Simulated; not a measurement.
# Charge state +1 of V_Be (site 2) in BeH2 (Ibam), part 2 of 2

One charge state (+1) of a vacancy in BeH2 (Ibam), run in a cell of 72 host atoms with 1 Be taken out.

Plane-wave PAW DFT, PBEsol; relaxation and single points of a defect supercell at fixed charge in a uniform background.

So far: Starting point; Relaxing the atoms, PBEsol.

## (2) Relaxing the atoms, PBEsol (continued)

Level of this step: plane-wave PAW DFT, PBEsol; relaxation of all atoms of a defect supercell at fixed charge in a uniform background.

Relaxation path (22 of 24):

```csv
step,energy less that of the first step (eV),largest force component (eV/Å)
1,0.0000,2.3748
2,-1.2199,1.3256
3,-1.8709,0.4694
4,-2.1587,0.5212
5,-2.5592,1.0731
6,-3.4323,1.4978
8,-4.8779,0.6903
9,-5.2388,0.7511
10,-5.6271,0.7759
11,-5.8404,0.5550
12,-5.9384,0.4537
13,-6.0033,0.4357
14,-6.0996,0.3602
15,-6.2138,0.3517
16,-6.2906,0.4268
17,-6.3564,0.2114
19,-6.4403,0.0936
20,-6.4512,0.0789
21,-6.4558,0.0620
22,-6.4576,0.0370
23,-6.4592,0.0097
24,-6.4592,0.0097
```

The atoms that moved most (Å, from the sites as typed, ahead of the random displacement, the mean shift of all atoms taken out):

```csv
atom,dx,dy,dz,length
H64,2.111,0.239,1.368,2.527
H27,-0.916,-0.258,0.234,0.980
Be12,0.267,0.578,-0.602,0.876
H32,0.583,-0.233,-0.342,0.714
H48,-0.125,-0.127,-0.468,0.501
H36,-0.374,-0.302,0.079,0.487
H39,-0.152,-0.350,0.134,0.405
H35,-0.133,-0.350,0.003,0.375
```

The largest force component ends at 0.0097 eV/Å, within the tolerance of 0.02 eV/Å. The energy fell by 6.46 eV, counted from the randomly displaced start.

The atoms nearest to the centre after the run:

```csv
atom,distance (Å)
H36,1.102
H32,1.162
H27,1.163
H64,1.662
H43,2.435
H45,2.526
Be20,2.527
Be19,2.559
Be9,2.568
```

Among the atoms that came to bonding distance: H64–H36 0.80 Å (from 2.41).

## (3) Single point on the relaxed structure

Defect states can disperse in a cell of this size, so the energy is taken again at a 2×2×2 shifted mesh, on the relaxed structure. This run also reports how far each state near the gap is spread, and the spin density at the nuclei.

The sampling is now a 2×2×2 shifted mesh.

qp1_M1.point/input.yaml

```yaml
crystal:
  checkpoint: "../qp1_M1.relax.run"
  host: checkpoint
total_charge: 1
basis:
  ecutwfc: 420
  xc_grid: 2
hamiltonian:
  xc: pbesol
kpoints:
  mp_grid: { grid: [2, 2, 2], shift: [0.5, 0.5, 0.5] }
magnetization:
  spin_polarized: true
  initial_magnetization: 1
  spin_locking: { lock_magnetization: hard }
scf:
  occupations: { method: fermi_dirac, width: 0.01 }
  max_iter: 100
output:
  forces: true
  eigenvalues: true
  charged_corrections:
    epsilon: [3.63, 3.74, 3.59]
    static_epsilon: [4.37, 5.16, 5.26]
    defect_position: [0.125, 0.625, 0.875]
  eigenstates: { localisation: true }
  populations: true
  efg: {}
  band_densities: [{ bands: [v1, v1] }, { bands: [c1, c1] }]
  write_density: true
  write_potential: true
  volumetric_format: npy
checkpoint:
  read: "../qp1_M1.relax.run"
  write: "../qp1_M1.point.run"
  compress: false
  write_wavefunctions: false
  write_every: 100000
```

On the command line:

```
$ dft run input.yaml --threads 4 --pin off --max-ram 7536MiB --backend cpu --events-out ev --progress --plain --runs-dir out
```

Numbers of over 12 decimals in the logs are rounded to 6 here.

The program printed:

```text
[...]
crystal.checkpoint: the structure is that of <dir>, a `relax` run, at its step 24: its result, under pbesol at a charge of 1 e; 71 atoms read, 0 with a starting moment; crystal.structure_sha256 for this input is
[...]
Crystal: 71 atoms, lattice volume = 527.207 Å³
Basis set: ecut = 420 eV, 10305 PW (Γ), exchange–correlation on 160×120×144 points (8 copies of the dense FFT grid, shifted against one another)
Bands: 118, of which v1, the nominal top of the filled ones, is band 47 counted from 1 (46 counted from 0)
Symmetry: 1 space group operations
[...]
k-points: 4 of 8 (time reversal used)
[...]
Starting moments: Σ|m| = 1 μB on 71 of 71 sites; this step starts from the density that it was given
[...]
SCF iter   6: F=-2830.157107 eV  HF=-2830.157107 eV  |F-HF|=6.13e-10  |Δ(HF+E_count)|=   2.52e-8  Δρ=1.57e-7 (↑1.57e-7 ↓1.48e-7)  dr2=6.49e-10  dr2_m=1.99e-11  M=1.000 μB ∫|m|=1.054 μB  ethr=1.47e-11  ⟨swp⟩=6.5  Hψ=3202  notcnv=0
SCF 1 converged in 6 iterations: F = -2830.157107 eV  dr2 = 6.49e-10
[...]
SCF converged after 6 iterations
Stability checked in part: among states of this total moment the steps that led to this state did not find it unstable. No probe was made; neither looks for a lower state of another moment (fixed_total_moment; see scf.lower_state_search)
Magnetization: 1.0000 μB (47.0000 up, 46.0000 down)
Absolute magnetization: 1.0543 μB (∫|ρ↑−ρ↓|, with the PAW one-centre terms)
[...]
Per-site moments (μB) at R_I (Å): [(2.5541863531178677e-5, 0.591435), (0.00055679, 0.587714), (1.3238043938706966e-5, 0.590746), [... 68 left out ...]
Free energy (F): -2830.157107 eV
[...]
Internal energy: -2830.157107 eV  (E = F + TS)
E sigma→0 (E₀):  -2830.157107 eV
Fermi energy:    1.911719 (↑ 2.586802, ↓ 0.594880) eV
[...]
--- Forces (eV/Å), atoms counted from 1 ---
  atom   1  Be    -0.01519495    -0.00030465     0.01352199
  atom   2  Be    -0.02274518    -0.00452900     0.01136289
  [... 6 atoms left out ...]
  atom   9  Be     0.00080744     0.00569698     0.01465004
  [... 9 atoms left out ...]
  atom  19  Be     0.00641301    -0.01569834    -0.00694039
  atom  20  Be    -0.00429344    -0.00690535     0.01436708
  [... 6 atoms left out ...]
  atom  27  H      0.00568092     0.01718689     0.00097765
  [... 4 atoms left out ...]
  atom  32  H      0.00108727    -0.00387242    -0.00066238
  [... 3 atoms left out ...]
  atom  36  H     -0.00981017    -0.01910838    -0.00062102
  [... 6 atoms left out ...]
  atom  43  H      0.01115079    -0.00701917     0.00402813
  [... 1 atom left out ...]
  atom  45  H      0.00365321     0.03876040    -0.01023313
  [... 6 atoms left out ...]
  atom  52  H      0.01144025    -0.03600083    -0.00364432
  [... 11 atoms left out ...]
  atom  64  H      0.02389314     0.00909044    -0.01885477
  [... 7 atoms left out ...]
  max |Σ_I F_I| component: 5.23e-6 eV/Å
--- PAW observables at the nuclei: V_zz in 10²¹ V/m², potentials from the cell's mean, atoms counted from 1 ---
  [... 16 lines on atoms farther from the defect left out ...]
  atom   9  Be V_zz =    +0.776158   η = 0.1692   by run symmetry: allowed
            electrostatic potential = -235.290218 V   contact ρ = 235.871160 e/Å³   contact ρ_s (e/Å³): all electrons +0.000485, valence -0.000151
  [... 18 lines on atoms farther from the defect left out ...]
  atom  19  Be V_zz =    +0.289813   η = 0.0557   by run symmetry: allowed
[...]
atom  20  Be V_zz =    +0.301699   η = 0.1151   by run symmetry: allowed
[...]
atom  27  H  V_zz =    +1.247036   η = 0.0960   by run symmetry: allowed
[...]
atom  32  H  V_zz =    +1.112408   η = 0.0561   by run symmetry: allowed
[...]
atom  36  H  V_zz =    +2.124171   η = 0.3220   by run symmetry: allowed
[...]
atom  43  H  V_zz =    -0.824909   η = 0.6900   by run symmetry: allowed
[...]
atom  45  H  V_zz =    +1.118445   η = 0.5531   by run symmetry: allowed
[...]
atom  52  H  V_zz =    +1.140654   η = 0.5757   by run symmetry: allowed
[...]
atom  64  H  V_zz =    +2.198360   η = 0.3027   by run symmetry: allowed
[...]
F Makov-Payne    = n/a  (the rows are of the electrons' constant alone; dft place-levels tells what screens the charge)
[...]
--- Band table (eV; the first three rows and the last of 8) ---
[...]
[... further k-points left out ...]
--- Löwdin populations: 71 sites ---
  site symbol       q [e]    m [muB]
     0     Be      0.5813     0.0002
     1     Be      0.5808     0.0020
  [... 6 atoms left out ...]
     8     Be      0.5621    -0.0001
  [... 9 atoms left out ...]
    18     Be      0.5850     0.0660
    19     Be      0.5953     0.0657
  [... 6 atoms left out ...]
    26      H      1.2310     0.2788
  [... 4 atoms left out ...]
    31      H      1.2121     0.2450
  [... 3 atoms left out ...]
    35      H      0.9878     0.0079
  [... 6 atoms left out ...]
    42      H      1.5571     0.0001
  [... 1 atom left out ...]
    44      H      1.5610     0.0002
  [... 6 atoms left out ...]
    51      H      1.5875     0.0038
  [... 11 atoms left out ...]
    63      H      0.9973     0.0159
  [... 7 atoms left out ...]
  spilling = 0.063717 (of n_electrons = 93.000000)
--- Band densities, each state counted as filled ---
  window                                       electrons  max residual (eV)  cut levels
  bands: [v1, v1]                    1.000000 + 1.000000             1.8e-4           0
  bands: [c1, c1]                    1.000000 + 1.000000             4.9e-4           0
```

It took 39 s on 4 threads of Arm Neoverse V1, shared host; peak memory 1.7 GiB; 2.5 min of CPU time.

In the SCF lines HF is the Harris–Foulkes energy and dr2 the Hartree energy of the density residual, in eV; the loop may stop once dr2 is under the threshold and the program's other checks hold. Hψ counts applications of the Hamiltonian.

Under PBEsol at a 2×2×2 shifted mesh the largest force component on this structure is 0.08 eV/Å.

States next to the filling edge at the first k-point, on the run's own zero (eigenstates.tsv). The participation number counts the atoms that a state is spread over, of 71; bands count from 0.

```csv
spin,band,energy (eV),occupation,participation,largest share on,share
down,40,-1.768,1.00,42.2,H30,0.06
down,41,-1.701,1.00,27.6,H37,0.12
down,42,-1.655,1.00,41.6,H50,0.06
down,43,-1.618,1.00,36.3,H39,0.08
down,44,-1.474,1.00,42.9,H54,0.05
down,45,-1.334,1.00,47.1,H48,0.05
down,46,2.473,0.00,9.1,H27,0.21
down,47,3.857,0.00,19.0,Be12,0.16
down,48,4.353,0.00,51.0,H64,0.05
down,49,4.451,0.00,56.7,H40,0.03
down,50,4.558,0.00,63.0,H64,0.03
up,41,-1.713,1.00,28.9,H37,0.11
up,42,-1.673,1.00,41.5,H50,0.06
up,43,-1.632,1.00,34.4,H39,0.09
up,44,-1.490,1.00,43.0,H54,0.05
up,45,-1.350,1.00,47.5,H50,0.05
up,46,1.344,1.00,7.4,H27,0.23
up,47,3.821,0.00,18.8,Be12,0.16
up,48,4.279,0.00,44.9,H64,0.07
up,49,4.381,0.00,60.0,H40,0.03
up,50,4.527,0.00,63.4,Be12,0.02
up,51,4.668,0.00,61.5,Be16,0.03
```

Under PBEsol at the first k-point of a 2×2×2 shifted mesh, the highest filled state is spin up, spread over 7 of 71 atoms, and the lowest empty one, 1.13 eV above it, is spin down, spread over 9 of 71 atoms.

Valence electrons by atom (Löwdin), nearest atoms first, with the excess over far atoms of the same element, which can also hold differences between inequivalent host sites (the log counts sites from 0):

```csv
atom,distance from the centre (Å),electrons,excess
H36,1.10,0.988,-0.590
H32,1.16,1.212,-0.366
H27,1.16,1.231,-0.347
H64,1.66,0.997,-0.581
H43,2.44,1.557,-0.021
H45,2.53,1.561,-0.017
Be20,2.53,0.595,0.017
Be19,2.56,0.585,0.007
```

The largest moments in the atoms' spheres: H27 0.04, H32 0.04, Be19 0.03, Be20 0.03, H65 0.00, H46 0.00 μB.

Contact couplings A = (2/3) μ0 ge μB gN μN ρs / (2S h), for each element's most abundant magnetic isotope:

```csv
atom,isotope,distance from the centre (Å),contact spin density (e/Å³),A (MHz)
H27,1H,1.16,0.397,262.7
H32,1H,1.16,0.332,220.1
Be19,9Be,2.56,0.367,-34.2
Be20,9Be,2.53,0.361,-33.6
H64,1H,1.66,0.0253,16.8
H65,1H,5.60,0.00998,6.6
H37,1H,5.53,0.00897,5.9
H49,1H,3.50,0.00752,5.0
H31,1H,3.11,-0.00738,-4.9
H52,1H,2.82,-0.00695,-4.6
```

Spin density in the bc plane at fractional x = 0.125, through the centre, with atoms of Be and H within 0.45 Å of it.

Values in e/Å³, 13 rows by 16 columns, each cell a mean:
```
 0.00  0.00  0.00  0.00  0.00  0.00  0.00  0.00  0.00  0.00  0.00  0.00  0.00  0.00  0.00  0.00
 0.00  0.00  0.00  0.00  0.00  0.00  0.00  0.01  0.01  0.00  0.00  0.01  0.01  0.00  0.00  0.00
 0.00  0.00  0.00  0.00  0.00  0.00  0.00  0.01  0.01 -0.01  0.01  0.06  0.04  0.02  0.00  0.00
 0.00  0.00  0.00  0.00  0.00  0.00  0.00  0.00  0.00 -0.01  0.04  0.12  0.09  0.03  0.00  0.00
 0.00  0.00  0.00  0.00  0.00  0.00  0.00  0.00  0.00  0.00  0.01  0.03  0.04  0.01  0.00  0.01
 0.00  0.00  0.00  0.00  0.00  0.00  0.00  0.00  0.00  0.00  0.00  0.00  0.00  0.00  0.00  0.01
 0.00  0.00  0.00  0.00  0.00  0.00  0.00  0.00  0.00  0.00  0.00  0.00  0.00  0.00  0.00  0.00
 0.00  0.00  0.00  0.00  0.00  0.00  0.00  0.00  0.00  0.00  0.00  0.00  0.00  0.00  0.00  0.00
 0.00  0.00  0.00  0.00  0.00  0.00  0.00  0.00  0.00  0.00  0.00  0.00  0.00  0.00  0.00  0.00
 0.00  0.00  0.00  0.00  0.00  0.00  0.00  0.00  0.00  0.00  0.00  0.00  0.00  0.00  0.00  0.00
 0.00  0.00  0.00  0.00  0.00  0.00  0.00  0.00  0.00  0.00  0.00  0.00  0.00  0.00  0.00  0.00
 0.00  0.00  0.00  0.00  0.00  0.00  0.00  0.00  0.00  0.00  0.00  0.00  0.00  0.00  0.00  0.00
 0.00  0.00  0.00  0.00  0.00  0.00  0.00  0.00  0.00  0.00  0.00  0.00  0.00  0.00  0.00  0.00
```
Columns run along b (8.5 Å), rows up along c (9.6 Å). Atoms in or near the plane, at fractional coordinates: Be at (0.62, 0.38), Be at (0.32, 0.13), Be at (0.89, 0.23), H at (0.99, 0.24), H at (0.66, 0.74), H at (0.73, 0.92), H at (0.50, 0.27), H at (0.75, 0.03), H at (0.25, 0.03).

Valence density in the bc plane at fractional x = 0.125, through the centre, with atoms of Be and H within 0.45 Å of it. It is the smooth field of the valence electrons, not physical close to the nuclei.

Values in e/Å³, 13 rows by 16 columns, each cell a mean:
```
0.1 0.0 0.1 0.3 0.3 0.1 0.0 0.0 0.0 0.0 0.2 1.1 0.9 0.2 0.1 0.1
0.1 0.0 0.0 0.0 0.0 0.0 0.0 0.0 0.0 0.1 0.1 0.3 0.3 0.1 0.1 0.1
0.1 0.1 0.1 0.0 0.0 0.0 0.0 0.0 0.1 0.3 0.6 0.4 0.1 0.1 0.1 0.1
0.1 0.1 0.1 0.1 0.1 0.1 0.1 0.1 0.1 0.2 0.6 0.6 0.2 0.3 0.4 0.4
0.1 0.0 0.0 0.1 0.1 0.2 0.2 0.1 0.1 0.0 0.1 0.1 0.1 0.2 0.3 0.3
0.1 0.1 0.0 0.1 0.2 0.4 0.3 0.2 0.2 0.1 0.1 0.1 0.1 0.2 0.2 0.1
0.1 0.1 0.1 0.1 0.1 0.3 0.2 0.2 0.3 0.3 0.2 0.1 0.1 0.2 0.1 0.1
0.0 0.1 0.0 0.0 0.0 0.1 0.1 0.1 0.2 0.2 0.2 0.2 0.1 0.1 0.1 0.0
0.2 0.1 0.0 0.1 0.1 0.1 0.1 0.4 0.7 0.4 0.2 0.3 0.3 0.2 0.1 0.2
0.7 0.3 0.1 0.1 0.1 0.1 0.1 0.4 0.8 0.4 0.1 0.2 0.2 0.2 0.2 0.5
0.2 0.1 0.1 0.1 0.1 0.2 0.2 0.2 0.1 0.1 0.0 0.1 0.2 0.2 0.2 0.2
0.1 0.0 0.1 0.2 0.2 0.1 0.2 0.2 0.1 0.0 0.0 0.1 0.1 0.2 0.2 0.1
0.0 0.0 0.2 0.6 0.5 0.2 0.1 0.1 0.1 0.0 0.2 0.6 0.5 0.1 0.1 0.1
```
Columns run along b (8.5 Å), rows up along c (9.6 Å). Atoms in or near the plane, at fractional coordinates: Be at (0.62, 0.38), Be at (0.32, 0.13), Be at (0.89, 0.23), H at (0.99, 0.24), H at (0.66, 0.74), H at (0.73, 0.92), H at (0.50, 0.27), H at (0.75, 0.03), H at (0.25, 0.03).

Electrostatic potential energy in the bc plane at fractional x = 0.125, through the centre, with atoms of Be and H within 0.45 Å of it. With pseudopotentials it is smooth inside the atoms' cores, unlike the true potential.

Values in eV, 13 rows by 16 columns, each cell a mean:
```
  5   6   5  -2   1   4   5   5   5   5   1 -21 -13   1   3   4
  5   6   6   5   5   6   6   6   5   5   3  -6  -5   3   5   5
  5   5   5   6   6   5   6   6   5   2  -9  -4   3   3   4   4
  5   6   5   5   5   4   4   5   5   3 -11 -10  -1  -5  -3   1
  5   6   6   5   4   1  -1   2   5   6   5   4  -1  -9  -6   1
  5   5   6   5   3  -4 -13  -5   3   4   5   5   4   1   2   4
  5   5   5   5   4   0  -2  -1   1  -1   0   3   4   3   4   5
  6   5   5   5   5   5   4   3  -3 -24 -26  -7   3   5   5   6
  2   5   5   5   5   5   4   0 -10 -15 -22  -8   1   2   2   3
-15   1   4   3   2   3   2  -4 -14   0   2   2  -1 -19 -22  -9
  1   4   3  -3 -14 -11  -1   2   3   5   5   4   0 -17 -26 -11
  4   5   4  -5 -27 -29  -7   3   5   5   4   3   2   1  -1   1
  5   5   3 -11  -9  -7   0   4   5   5   2 -11  -6   0   3   4
```
Columns run along b (8.5 Å; values clipped at the 3rd and 97th percentile), rows up along c (9.6 Å). Atoms in or near the plane, at fractional coordinates: Be at (0.62, 0.38), Be at (0.32, 0.13), Be at (0.89, 0.23), H at (0.99, 0.24), H at (0.66, 0.74), H at (0.73, 0.92), H at (0.50, 0.27), H at (0.75, 0.03), H at (0.25, 0.03).

## (4) What came out

```json
{"charge": "+1", "total moment": "1.00 μB, locked in the input", "energy gained in the first finished relaxation of this state as set up": "6.46 eV, from the randomly displaced start", "largest displacement from the ideal sites": "2.53 Å", "atoms nearest to the centre": "H 1.10, H 1.16, H 1.16, H 1.66, H 2.44, H 2.53, Be 2.53, Be 2.56, Be 2.57 Å", "highest filled state at the first k-point": "spin up, spread over 7 of 71 atoms", "lowest empty state at the first k-point": "1.13 eV above it, spin down, spread over 9 of 71 atoms", "largest contact hyperfine coupling": "263 MHz (1H, H27)"}
```

At charge +1 the cell relaxes by 6.46 eV from its start (a figure that depends in part on that start) in its first finished relaxation; after the last one (PBEsol) atoms stand up to 2.53 Å from the ideal sites; at the first k-point the highest filled state is spread over 7 of 71 atoms and the lowest empty one lies 1.13 eV above it. The energy fell by 6.459 eV from the randomly displaced start; against the sites as typed, H64 ends farthest off, by 2.53 Å, once the mean shift is taken out. Limits: the images are only 8.0 Å apart; PBEsol makes the gap too small and tends to spread out bound carriers.

[Logs are printed without paths, hosts, clocks, repeated set-up lines and the standing remarks that a program may print on its own settings, such as how far it seeks lower states.]

[Hosts, paths, dates, database ids (printed as entryN), source tags and the programs' standing remarks are cut or masked in the printed files.]

[A defect's name tells the site on which it was built; relaxed atoms can leave that site.]

[For some hosts the program warned that the k-mesh of the response run may be too coarse for force constants and the static dielectric constant; such warnings are not shown here.]
